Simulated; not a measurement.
# SiO2 (Cristobalite): G0W0 levels on several kinds of atomic data

Wanted: the error that frozen cores and pseudisation leave in GW for SiO2 (Cristobalite).

Calculated with an electronic-structure code; G0W0 on PBE, plane waves, several kinds of atomic data.

Most raw output is cut from this account.

The database entry behind the starting cell lists a temperature of 340 K, so it need not match the best structure at ambient conditions.

## Step 1: The structure

Symmetry: P4_12_12, No. 92, tetragonal system. Conventional cell: a = 4.982 Å, b = 4.982 Å, c = 6.963 Å, α = 90.00°, β = 90.00°, γ = 90.00°. Si has 4 O at 1.60 to 1.61 Å nearest. Nearest to O lie 2 Si at 1.60 to 1.61 Å. Farther neighbours and most contacts between anions are not listed.

The cell and positions come from the Crystallography Open Database and are kept as given unless a step says otherwise.

## Step 2: PAW set soft_1 data

Now the one-shot GW correction: screening in the RPA, then the self-energy of the levels asked for. This step takes PAW set soft_1 files.

This step: G0W0 on PBE, plane waves, PAW; PAW set soft_1.

input.yaml reads:

```yaml
crystal:
  lattice:
    - [4.982, 0.0, 0.0]
    - [0.0, 4.982, 0.0]
    - [0.0, 0.0, 6.963]
  atoms:
    - { symbol: Si, position: [0.29897, 0.29897, 0.0] }
    - { symbol: Si, position: [0.20103, 0.79897, 0.25] }
    - { symbol: Si, position: [0.70103, 0.70103, 0.5] }
    - { symbol: Si, position: [0.79897, 0.20103, 0.75] }
    - { symbol: O, position: [0.23989, 0.10347, 0.17813] }
    - { symbol: O, position: [0.39653, 0.73989, 0.42813] }
    - { symbol: O, position: [0.76011, 0.89653, 0.67813] }
    - { symbol: O, position: [0.60347, 0.26011, 0.92813] }
    - { symbol: O, position: [0.73989, 0.39653, 0.57187] }
    - { symbol: O, position: [0.89653, 0.76011, 0.32187] }
    - { symbol: O, position: [0.26011, 0.60347, 0.07187] }
    - { symbol: O, position: [0.10347, 0.23989, 0.82187] }
kpoints:
  mp_grid: { grid: [2, 2, 2] }
hamiltonian:
  xc: pbe
  pseudopotentials: { kind: paw, paw: { folder: soft_1 } }
scf:
  occupations: { method: fixed }
gw:
  n_empty_bands: 720
  ecut_chi: 150.0
  qp_bands: [v6, c3]
  qp_kpoints: [[0, 0, 0]]
  screening: { model: contour_deformation }
```

Launch:

```console
> dft run input.yaml --threads 2 --pin off --max-ram 73728MiB --backend cuda --events-out ev --progress --plain --runs-dir out --devices 1 --max-vram 13GiB
```

It took 11 s on 1 × NVIDIA H100 80GB HBM3 (shared by 6 runs) with 2 threads of AMD EPYC 7R13 (Zen 3), shared host; peak memory 1.5 GiB.

This step gave:

| Quantity | Value |
| --- | --- |
| bands summed | 752 |
| RPA ε∞ on this mesh (eigenvalues) | 2.151, 2.176, 2.176 |
| plane waves in the screening matrix | 697 |
| q-points in the mesh | 8 |
| least direct G0W0 gap on the computed points | 8.764 eV |

## Step 3: Hard PAW data

This step: G0W0 on PBE, plane waves, PAW.

input.yaml: that of step 2 with these lines changed.

```diff
@@ -22,3 +22,3 @@
   xc: pbe
-  pseudopotentials: { kind: paw, paw: { folder: soft_1 } }
+  pseudopotentials: { kind: paw, source: dft }
 scf:
```

Run time: 12 s. Hardware: 1 × NVIDIA H100 80GB HBM3 (shared by 6 runs) with 2 threads; peak memory 2.3 GiB; 16 s of CPU time.

This step gave:

* bands summed: 752
* RPA ε∞ on this mesh (eigenvalues): 2.148, 2.173, 2.173
* plane waves in the screening matrix: 697
* q-points in the mesh: 8
* least direct G0W0 gap on the computed points: 8.814 eV

## Step 4: Norm-conserving data

This step: G0W0 on PBE, plane waves, norm-conserving pseudopotentials.

input.yaml: that of step 3 with these lines changed.

```diff
@@ -22,3 +22,3 @@
   xc: pbe
-  pseudopotentials: { kind: paw, source: dft }
+  pseudopotentials: { kind: nc }
 scf:
```

Run time: 14 s. Hardware: 1 × NVIDIA H100 80GB HBM3 (shared by 6 runs) with 2 threads; peak memory 2.8 GiB; 17 s of CPU time.

This step gave:

```yaml
bands_summed: 752
rpa_eps_infinity_on_this_mesh_eigenvalues: 2.150, 2.174, 2.174
plane_waves_in_the_screening_matrix: 697
least_direct_g0w0_gap_on_the_computed_points: 8.824 eV
```

## Step 5: All-electron data

This step: G0W0 on PBE, plane waves, all-electron datasets made for the crystal.

input.yaml: that of step 4 with these lines changed.

```diff
@@ -22,3 +22,3 @@
   xc: pbe
-  pseudopotentials: { kind: nc }
+  pseudopotentials: { kind: all_electron }
 scf:
```

Elapsed: 35 s, on 1 × NVIDIA H100 80GB HBM3 (shared by 6 runs) with 2 threads; peak memory 6.8 GiB.

Numbers from this step:

```
bands summed                                 : 780
RPA ε∞ on this mesh (eigenvalues)            : 2.161, 2.185, 2.185
plane waves in the screening matrix          : 697
least direct G0W0 gap on the computed points : 8.769 eV
```

## Step 6: The levels at Γ

PBE levels at Γ, in eV from the top filled level at Γ, which need not be the valence top:

```csv
band,PAW set soft_1,hard PAW,norm-conserving,all-electron
v6,-1.310,-1.312,-1.312,-1.314
v5,-1.197,-1.201,-1.191,-1.202
v4,-0.656,-0.660,-0.655,-0.660
v3,-0.271,-0.273,-0.267,-0.273
v2,-0.271,-0.273,-0.267,-0.273
v1,0.000,0.000,0.000,0.000
c1,5.764,5.765,5.772,5.766
c2,8.884,8.878,8.878,8.876
c3,8.884,8.878,8.878,8.876
```

G0W0 levels at Γ, in eV from the top filled level at Γ, which need not be the valence top:

```csv
band,PAW set soft_1,hard PAW,norm-conserving,all-electron
v6,-1.516,-1.499,-1.512,-1.517
v5,-1.351,-1.341,-1.336,-1.356
v4,-0.738,-0.730,-0.734,-0.740
v3,-0.295,-0.295,-0.289,-0.296
v2,-0.295,-0.295,-0.289,-0.296
v1,0.000,0.000,0.000,0.000
c1,8.764,8.814,8.824,8.769
c2,12.183,12.240,12.226,12.157
c3,12.183,12.240,12.226,12.157
```

Times are wall times on 1 × NVIDIA H100 80GB HBM3 (shared by 6 runs) with 2 threads of AMD EPYC 7R13 (Zen 3), shared host, good to a factor of about two.

```csv
data,cutoff (eV),plane waves,electrons,time,host memory (GiB)
PAW set soft_1,420,3387,64.0,11 s,1.5
hard PAW,930,11163,64.0,12 s,2.3
norm-conserving,1240,17159,64.0,14 s,2.8
all-electron,2640,53203,120.0,35 s,6.8
```

## Step 7: Outcome

| Property | Result |
| --- | --- |
| PAW set soft_1 | direct gap at Γ 8.76 eV (start 5.76 eV) |
| hard PAW | direct gap at Γ 8.81 eV (start 5.76 eV) |
| norm-conserving | direct gap at Γ 8.82 eV (start 5.77 eV) |
| all-electron | direct gap at Γ 8.77 eV (start 5.77 eV) |
| settings | 2×2×2 mesh, 720 empty bands, screening to 150 eV |

In words: Against the all-electron run, the direct G0W0 gap at Γ differs by −0.01 eV (PAW set soft_1), +0.04 eV (hard PAW) and +0.05 eV (norm-conserving), and the starting gap by −0.002, −0.002 and +0.01 eV. The largest difference in any level is +0.08 eV, for c2 on hard PAW data. All runs share mesh, empty bands and screening cutoff, which are modest; harder data converge more slowly in bands, so part of the differences is basis error.

[Paths, hosts, dates, memory and timing lines, banners, echoed tables and standing remarks are left out of the program output.]

[Logs are printed without paths, hosts, clocks, repeated set-up lines and the standing remarks that a program may print on its own settings, such as how far it seeks lower states.]

[Runs of the session that timed out or met a known fault of the program may be left out.]

[Cells called generated may have been cut or substituted from an entry of the Crystallography Open Database or the Materials Project.]

[Hosts, paths, dates, database ids (printed as entryN), source tags and the programs' standing remarks are cut or masked in the printed files.]
